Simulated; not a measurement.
**Angle-resolved view of bilayer Bi2Se3**

How far below the vacuum do the levels of bilayer Bi2Se3 lie, and where along the normal do they sit?

Method: DFT, PBEsol, plane-wave PAW, default files, scalar-relativistic, in the first sound run; inputs show where later runs differ.

Most raw output is cut from this account.

## 1. Starting point

Symmetry: R-3m, No. 166, trigonal system. The conventional cell has a = 4.143 Å, b = 4.143 Å, c = 28.636 Å, α = 90.00°, β = 90.00°, γ = 120.00°. Nearest to Bi lie 6 Se at 2.85 to 3.07 Å. Nearest to Se lie 3 Bi at 2.85 Å. Nearest to Se lie 6 Bi at 3.07 Å. Farther neighbours and most contacts between anions are not listed.

As a file:

```cif
data_structure
_symmetry_space_group_name_H-M 'R-3m:H'
_symmetry_Int_Tables_number 166
_cell_length_a 4.1430
_cell_length_b 4.1430
_cell_length_c 28.6360
_cell_angle_alpha 90.000
_cell_angle_beta 90.000
_cell_angle_gamma 120.000
_cell_volume 425.67
loop_
_atom_site_label
_atom_site_type_symbol
_atom_site_symmetry_multiplicity
_atom_site_Wyckoff_symbol
_atom_site_fract_x
_atom_site_fract_y
_atom_site_fract_z
_atom_site_occupancy
Bi1 Bi 6 c 0.66667 0.33333 0.93253 1
Se1 Se 6 c 0.00000 0.00000 0.78830 1
Se2 Se 3 a 0.00000 0.00000 0.00000 1
```

## 2. The crystal that the slab is cut from

The crystal itself, as given and without relaxation, is the reference for what the surface changes.

File input.yaml:

```yaml
crystal:
  lattice:
    - [2.0715, 1.1959810826, 9.5453333333]
    - [-2.0715, 1.1959810826, 9.5453333333]
    - [0.0, -2.3919621653, 9.5453333333]
  atoms:
    - { symbol: Bi, position: [0.5992, 0.5992, 0.5992] }
    - { symbol: Bi, position: [0.4008, 0.4008, 0.4008] }
    - { symbol: Se, position: [0.7883, 0.7883, 0.7883] }
    - { symbol: Se, position: [0.2117, 0.2117, 0.2117] }
    - { symbol: Se, position: [0.0, 0.0, 0.0] }
kpoints:
  mp_grid: { grid: [8, 8, 8] }
scf:
  occupations: { method: fermi_dirac, width: 0.02 }
  n_extra_bands: 12
hamiltonian:
  xc: pbesol
  pseudopotentials: { kind: paw }
output:
  forces: true
  stress: true
  efg: { contact_densities: true }
  dos:
    projected: true
    de: 0.05
    e_range: [-30, 12]
    nscf_kmesh: { grid: [12, 12, 12] }
```

Run with:

```console
$ dft run input.yaml --threads 4 --pin off --max-ram 12288MiB --backend cpu --events-out ev --progress --plain --runs-dir out
```

Elapsed: 23 s, on 4 threads of Arm Neoverse V1, shared host; peak memory 0.94 GiB; 87 s of CPU time.

Numbers from this step:

```yaml
free_energy: -40758.5117 eV
fermi_energy: 9.002 eV
symmetry_operations: 12
pressure: -0.3180 GPa
gap_on_the_k_mesh: 0.1373 eV
zero_of_energy: valence-band maximum
share_of_occupied_states_in_no_projected_shell: 0.0037 of the occupied states in the window
```

Simulated valence spectra by photon energy, shown to 13 eV, since a deeper line would dwarf them at some energies; the 100 % can be that line's tail at the edge; this run's widths, added to any smearing of the DOS itself: Gaussian 0.35 eV, Lorentzian 0.05 eV plus 0.05 an eV of depth. Intensity against binding energy, zero at the valence-band maximum; values in % of the maximum within 13 eV:

| binding energy (eV) | 21.2 eV | 40.8 eV | 1486.7 eV | 8047.8 eV | 9251.7 eV |
| --- | --- | --- | --- | --- | --- |
| -1.0 | 1.02 | 3.12 | 2.00 | 1.20 | 1.13 |
| -0.5 | 1.62 | 3.75 | 2.62 | 1.53 | 1.44 |
| 0.0 | 4.62 | 6.51 | 5.64 | 3.08 | 2.92 |
| 0.5 | 52.8 | 47.8 | 53.3 | 26.7 | 25.4 |
| 1.0 | 94.8 | 84.3 | 93.5 | 43.8 | 41.3 |
| 1.5 | 94.1 | 86.1 | 90.9 | 40.9 | 38.1 |
| 2.0 | 78.4 | 77.8 | 75.0 | 38.4 | 36.3 |
| 2.5 | 86.2 | 90.9 | 81.2 | 47.0 | 45.1 |
| 3.0 | 91.5 | 98.1 | 85.5 | 50.8 | 48.8 |
| 3.5 | 87.1 | 95.6 | 81.3 | 50.1 | 48.3 |
| 4.0 | 70.6 | 79.4 | 65.6 | 41.4 | 40.0 |
| 4.5 | 44.7 | 52.7 | 41.7 | 27.3 | 26.4 |
| 5.0 | 33.4 | 41.3 | 31.6 | 21.5 | 20.9 |
| 5.5 | 11.6 | 17.1 | 12.6 | 8.72 | 8.45 |
| 6.0 | 3.10 | 7.77 | 5.33 | 3.82 | 3.69 |
| 6.5 | 1.72 | 6.53 | 4.40 | 3.32 | 3.22 |
| 7.0 | 1.24 | 6.35 | 4.39 | 3.50 | 3.42 |
| 7.5 | 1.07 | 6.56 | 4.86 | 4.14 | 4.08 |
| 8.0 | 1.15 | 7.17 | 6.19 | 5.77 | 5.75 |
| 8.5 | 1.91 | 8.95 | 10.8 | 11.5 | 11.6 |
| 9.0 | 3.52 | 12.0 | 18.8 | 21.3 | 21.7 |
| 9.5 | 6.18 | 16.2 | 29.2 | 34.5 | 35.3 |
| 10.0 | 11.3 | 23.4 | 47.6 | 58.6 | 60.4 |
| 10.5 | 13.1 | 25.1 | 50.5 | 64.0 | 66.1 |
| 11.0 | 6.95 | 18.8 | 31.3 | 37.6 | 38.7 |
| 11.5 | - | 17.0 | 24.4 | 25.2 | 25.3 |
| 12.0 | - | 27.8 | 50.3 | 49.8 | 49.7 |
| 12.5 | - | 47.6 | 98.7 | 98.5 | 98.4 |

Recipe: projected DOS times atomic cross section and asymmetry factor (unpolarised light, 54.7° from the beam), occupied states only, Fermi edge at 20 K, a Lorentzian width of 0.05 eV growing by 0.05 eV per eV of binding energy, and a resolution of 0.35 eV. Curves are cut 10 eV under the photon energy, above any shell that the free atom's threshold puts out of reach, or at the lower edge of the window: 11.2 eV at 21.2 eV, 24.6 eV at 40.8 eV, 24.6 eV at 1486.7 eV, 24.6 eV at 8047.8 eV and 24.6 eV at 9251.7 eV. Matrix elements of the solid and inelastic losses aren't modelled, nor non-dipole terms, which matter above 3 keV.

Share of each shell in the spectrum's area (%), by photon energy:

| shell | 21.2 eV | 40.8 eV | 1486.7 eV | 8047.8 eV | 9251.7 eV |
| --- | --- | --- | --- | --- | --- |
| Bi 6s | 4.0 | 0.3 | 2.2 | 6.1 | 6.9 |
| Bi 6p | 17.5 | 2.1 | 1.8 | 4.3 | 4.7 |
| Bi 5d | 0.0 | 92.9 | 80.5 | 74.9 | 73.1 |
| Se 4s | 0.0 | 0.8 | 6.2 | 9.6 | 10.3 |
| Se 4p | 78.5 | 3.9 | 9.4 | 5.2 | 5.0 |

## 3. Relaxing the atoms

System of this step: Bi2Se3. The cell holds 10 atoms: 6 Se and 4 Bi. Its edges and angles: a = 4.143 Å, b = 4.143 Å, c = 31.512 Å, α = 90.0°, β = 90.0°, γ = 120.0°. It derives from Bi2Se3. How the cell was made: sheets cut from a layered crystal; 2 sheets. Regions: L1, 1 atom (1 Se); L2, 1 atom (1 Bi); L3, 1 atom (1 Se); mid, 2 atoms (2 Se); rest, 5 atoms (3 Bi and 2 Se). Vacuum lies along c.

Levels and vacuum steps follow bond lengths, so the atoms are relaxed first. A dispersion term is on, which sets the spacing of the sheets.

File input.yaml:

```yaml
crystal:
  lattice:
    - [4.143, 0.0, 0.0]
    - [-2.0715, 3.587943248, 0.0]
    - [0.0, 0.0, 31.5115175999]
  atoms:
    - { symbol: Se, position: [0.0, 0.0, 0.761991787] }
    - { symbol: Bi, position: [0.666666667, 0.333333333, 0.712767986] }
    - { symbol: Se, position: [0.333333333, 0.666666667, 0.651457849] }
    - { symbol: Bi, position: [0.0, 0.0, 0.590147712] }
    - { symbol: Se, position: [0.666666667, 0.333333333, 0.540923911] }
    - { symbol: Se, position: [0.333333333, 0.666666667, 0.459076089] }
    - { symbol: Bi, position: [0.0, 0.0, 0.409852288] }
    - { symbol: Se, position: [0.666666667, 0.333333333, 0.348542151] }
    - { symbol: Bi, position: [0.333333333, 0.666666667, 0.287232014] }
    - { symbol: Se, position: [0.0, 0.0, 0.238008213] }
kpoints:
  mp_grid: { grid: [6, 6, 1] }
scf:
  occupations: { method: fermi_dirac, width: 0.02 }
  n_extra_bands: 10
hamiltonian:
  xc: pbesol
  pseudopotentials: { kind: paw }
  dispersion: d3bj
output:
  forces: true
  write_potential: true
  volumetric_format: []
relax:
  f_tol: 0.03
  max_steps: 45
```

The job ended after 18 s (4 threads; peak memory 1.3 GiB; 68 s of CPU time).

Relaxation path:

| step | energy less that of the first step (eV) | largest force component (eV/Å) |
| --- | --- | --- |
| 1 | 0.0000 | 0.2040 |
| 2 | -0.0375 | 0.3020 |
| 3 | -0.0754 | 0.0694 |
| 4 | -0.0778 | 0.0177 |

Forces are held to the 12 operations that the run works with; a distortion that breaks them can't arise in this run.

The atoms that moved most (Å):

| atom | dx | dy | dz | length |
| --- | --- | --- | --- | --- |
| Se1 | 0.000 | 0.000 | -0.290 | 0.290 |
| Se10 | 0.000 | 0.000 | 0.290 | 0.290 |
| Bi9 | 0.000 | 0.000 | 0.274 | 0.274 |
| Bi2 | 0.000 | 0.000 | -0.274 | 0.274 |
| Se3 | 0.000 | 0.000 | -0.226 | 0.226 |
| Se8 | 0.000 | 0.000 | 0.226 | 0.226 |
| Bi7 | 0.000 | 0.000 | 0.158 | 0.158 |
| Bi4 | 0.000 | 0.000 | -0.158 | 0.158 |

Numbers from this step:

```
free energy                                                         : -81520.2856 eV
Fermi energy                                                        : 3.158 eV
gap on the k-mesh                                                   : 0.4106 eV
ionisation potential, upper face                                    : 5.749 eV
upper vacuum level less the lowest empty level (Kohn–Sham affinity) : 5.338 eV
ionisation potential, lower face                                    : 5.749 eV
```

The relaxation ends 7.8 meV an atom lower, with a largest force component of 0.018 eV/Å.

## 4. Layer-resolved bands, DOS and potential

This is the main run. States are solved along the surface zone's path and weighed by where they lie along the normal, since photoemission sees the top layers.

File input.yaml:

```yaml
crystal:
  lattice:
    - [4.1430000001, 0.0, 0.0]
    - [-2.0715, 3.5879432479, 0.0]
    - [0.0, 0.0, 31.5115175999]
  atoms:
    - { symbol: Se, position: [0.0, 0.0, 0.7527817573] }
    - { symbol: Bi, position: [0.6666666667, 0.3333333333, 0.7040665306] }
    - { symbol: Se, position: [0.3333333333, 0.6666666667, 0.6442964828] }
    - { symbol: Bi, position: [0.0, 0.0, 0.5851397899] }
    - { symbol: Se, position: [0.6666666667, 0.3333333333, 0.5359361815] }
    - { symbol: Se, position: [0.3333333333, 0.6666666667, 0.4640638185] }
    - { symbol: Bi, position: [0.0, 0.0, 0.4148602101] }
    - { symbol: Se, position: [0.6666666667, 0.3333333333, 0.3557035172] }
    - { symbol: Bi, position: [0.3333333333, 0.6666666667, 0.2959334694] }
    - { symbol: Se, position: [0.0, 0.0, 0.2472182427] }
kpoints:
  mp_grid: { grid: [6, 6, 1] }
scf:
  occupations: { method: fermi_dirac, width: 0.02 }
  n_extra_bands: 16
hamiltonian:
  xc: pbesol
  pseudopotentials: { kind: paw }
output:
  forces: true
  write_potential: true
  volumetric_format: []
  efg: { contact_densities: true }
  dos:
    projected: true
    de: 0.05
    e_range: [-30, 12]
    method: { smearing: { sigma: 0.12, scheme: gaussian } }
  eigenstates:
    kpoints:
      - [0.33333333, 0.33333333, 0.0]
      - [0.31666667, 0.31666667, 0.0]
      - [0.3, 0.3, 0.0]
      - [0.28333333, 0.28333333, 0.0]
      - [0.26666667, 0.26666667, 0.0]
      - [0.25, 0.25, 0.0]
      # [... 40 more points ...]
      - [0.36666667, 0.26666667, 0.0]
      - [0.35, 0.3, 0.0]
    e_range: [-8.0, 6.0]
    unfold:
      supercell_matrix: [[1, 0, 0], [0, 1, 0], [0, 0, 1]]
      layers:
        axis: 3
        edges: [0.12028, 0.325818, 0.421399, 0.578601, 0.674181, 0.879719]
```

The job ended after 39 s (4 threads; peak memory 1.9 GiB; 2.5 min of CPU time).

Numbers from this step:

```yaml
free_energy: -81516.8909 eV
share_of_occupied_states_in_no_projected_shell: 0.0038 of the occupied states in the window
ionisation_potential_upper_face: 5.686 eV
ionisation_potential_lower_face: 5.686 eV
gap_on_the_path: 0.3476 eV
```

A(k,E), total over k along the path and E. Zero: valence-band maximum.

Ten even steps from '_' (0.0 eV⁻¹) to '@' (12.5 eV⁻¹), each cell a mean:
```
====------::..____________________..::--::::::::::::----====
::::::::::::--::..______________..::::----------====--::::::
__......::....----::..________::----::::::::::::::::::..____
==--::::::--::::--==++++==++++--::--------::::::......::--==
::::------------::::..::--::::--====----::::::::--------::::
..........::----==----======----::................::::......
______________....::--......::::::................__________
____________________..::::::..______________________________
____________________..................______________________
------------========--::..::----::::....::::....::::::::::--
..::::::::--::::..::==**##**====++====------------::----::..
::::::::::..::--++++**%%@@%%**==--------::--------::::....::
..........::--======++==--==++**++--------::::::::::::::::..
--::::::--==------==::______::--========----::::::::::::----
..::--====--::----..__________..::::::--==++++++==--::::....
------::..::--::__________________::........::::::====------
==----====::..______________________......____________::--==
::....__________________________________..::......::::::..::
____________________________________________________________
____________________________________________________________
____________________________________________________________
____________________________________________________________
```
Columns: k along the path (Å⁻¹) from 0 to 2.39; rows upwards: E (eV) from -7.49 to 4.92.

A(k,E), top over k along the path and E. Zero: valence-band maximum.

Values in eV⁻¹, 12 rows by 16 columns, each cell a mean:
```
0.82 0.68 0.61 0.49 0.12 0.05 0.06 0.05 0.08 0.41 0.72 0.76 0.74 0.79 0.71 0.81
0.58 0.52 0.62 0.61 0.92 0.70 0.43 0.54 0.73 0.76 0.74 0.67 0.66 0.59 0.52 0.57
0.69 0.91 0.93 0.94 0.75 0.79 1.01 0.91 1.00 0.87 0.66 0.60 0.60 0.69 0.87 0.71
0.05 0.05 0.09 0.25 0.53 0.74 0.60 0.69 0.51 0.40 0.37 0.38 0.38 0.30 0.10 0.05
0.10 0.08 0.09 0.15 0.21 0.20 0.33 0.27 0.24 0.20 0.15 0.07 0.06 0.07 0.11 0.10
0.59 0.67 0.77 0.81 0.77 1.19 1.58 1.31 1.03 0.86 0.68 0.67 0.65 0.64 0.69 0.62
0.49 0.53 0.52 0.80 1.29 1.48 1.47 1.59 1.28 1.04 0.96 0.82 0.80 0.75 0.51 0.48
0.79 0.85 1.03 0.88 0.76 0.38 0.07 0.18 0.59 0.80 0.89 1.00 1.02 0.88 0.84 0.79
0.86 0.71 0.65 0.54 0.17 0.02 0.02 0.02 0.08 0.32 0.37 0.41 0.46 0.61 0.75 0.85
0.37 0.35 0.15 0.03 0.01 0.01 0.01 0.01 0.01 0.03 0.18 0.26 0.26 0.27 0.30 0.35
0.02 0.02 0.01 0.01 0.01 0.01 0.01 0.01 0.01 0.01 0.01 0.02 0.02 0.02 0.02 0.02
0.01 0.01 0.01 0.01 0.00 0.00 0.00 0.00 0.00 0.00 0.01 0.01 0.01 0.01 0.01 0.01
```
Columns: k along the path (Å⁻¹) from 0 to 2.39; rows upwards: E (eV) from -7.49 to 4.92.

A(k,E), middle over k along the path and E. Zero: valence-band maximum.

Ten even steps from '_' (0.01 eV⁻¹) to '@' (3.77 eV⁻¹), each cell a mean:
```
==--::::::::______________________....::............::----==
....::......--::__________________..::::::::::::::----::....
______........::::::__________::::::..::::::::::::......____
----::::::::::..----==------==::::::--::::::::::......::::--
::::------::::--::....::::::..::------::::::::::--::::::::::
..........::::::----------------::................::::......
______________....::::......::::..................__________
____________________..::::::..______________________________
__________________..::::::::::........______________________
----------==========--..__..::--::......::::::::::::::::::--
....::..::::::::..::--++++++========------------::::::--::..
......::::....::==++++##@@%%++------::::::::::::::::........
....::......----====++**++**++++==--==----::::::::::::::....
--::::::------==::====..____----======------------::::::----
..::----==--::::--::__________..::::::--==++======--::::....
----::::....----..______________..::........::::--====------
------------..______________________....______________------
::::..__________________________________................::::
____________________________________________________________
____________________________________________________________
____________________________________________________________
____________________________________________________________
```
Columns: k along the path (Å⁻¹) from 0 to 2.39; rows upwards: E (eV) from -7.49 to 4.92.

Peaks of A(k,E) at the labelled points: for each region the eleven nearest the zero at most, each over 6 % of that point's highest, and the highest may be left out; weight and spread sum the levels within three half widths or 0.3 eV, so near peaks share levels. Peaks of the spectral function, the first 40 of 99 rows:

| point | weight on | E (eV) | A (1/eV) | weight near the peak | rms spread of levels (eV) |
| --- | --- | --- | --- | --- | --- |
| K | total | -3.67 | 8.448 | 2 | 0 |
| K | total | -2.81 | 5.354 | 3 | 0.096 |
| K | total | -2.63 | 8.969 | 4 | 0.164 |
| K | total | -2.37 | 4.983 | 3 | 0.122 |
| K | total | -1.53 | 8.177 | 2 | 0 |
| K | total | -0.99 | 4.52 | 1 | 0 |
| K | total | -0.55 | 8.413 | 3 | 0.138 |
| K | total | -0.25 | 4.664 | 3 | 0.138 |
| K | total | 2.15 | 8.118 | 2 | 0 |
| K | total | 2.69 | 4.717 | 1 | 0 |
| K | total | 3.05 | 9.936 | 3 | 0.047 |
| K | top | -3.67 | 2.041 | 0.493 | 0 |
| K | top | -2.83 | 1.437 | 0.668 | 0.101 |
| K | top | -2.63 | 1.777 | 0.976 | 0.182 |
| K | top | -2.37 | 1.424 | 0.681 | 0.129 |
| K | top | -1.53 | 1.627 | 0.398 | 0 |
| K | top | -0.99 | 0.793 | 0.173 | 0 |
| K | top | -0.55 | 1.6 | 0.507 | 0.125 |
| K | top | -0.25 | 0.618 | 0.507 | 0.125 |
| K | top | 2.15 | 1.712 | 0.421 | 0 |
| K | top | 2.69 | 1.086 | 0.231 | 0 |
| K | top | 3.05 | 2.319 | 0.726 | 0.048 |
| K | middle | -3.67 | 2.699 | 0.65 | 0 |
| K | middle | -2.81 | 1.604 | 0.997 | 0.092 |
| K | middle | -2.63 | 3.093 | 1.219 | 0.148 |
| K | middle | -2.37 | 1.219 | 0.934 | 0.11 |
| K | middle | -1.53 | 1.904 | 0.462 | 0 |
| K | middle | -0.99 | 1.201 | 0.265 | 0 |
| K | middle | -0.55 | 2.304 | 0.899 | 0.143 |
| K | middle | -0.25 | 1.601 | 0.899 | 0.143 |
| K | middle | 2.15 | 2.116 | 0.52 | 0 |
| K | middle | 2.69 | 1.498 | 0.328 | 0 |
| K | middle | 3.05 | 2.61 | 0.802 | 0.048 |
| Γ | total | -1.81 | 15.5 | 8 | 0.123 |
| Γ | total | -1.69 | 14.65 | 8 | 0.123 |
| Γ | total | -1.53 | 16.23 | 10 | 0.175 |
| Γ | total | -1.33 | 11.76 | 7 | 0.179 |
| Γ | total | -1.09 | 12.29 | 7 | 0.175 |
| Γ | total | -0.97 | 12.71 | 6 | 0.118 |
| Γ | total | -0.83 | 10.47 | 6 | 0.118 |

[end of part 1 of 2]

[Logs are printed without paths, hosts, clocks, repeated set-up lines and the standing remarks that a program may print on its own settings, such as how far it seeks lower states.]

[Hosts, paths, dates, database ids (printed as entryN), source tags and the programs' standing remarks are cut or masked in the printed files.]

[Maps of the electrostatic potential energy from the program leave out the sawtooth potential of an applied field or a dipole correction, so their vacuum need not be flat; work functions include it.]
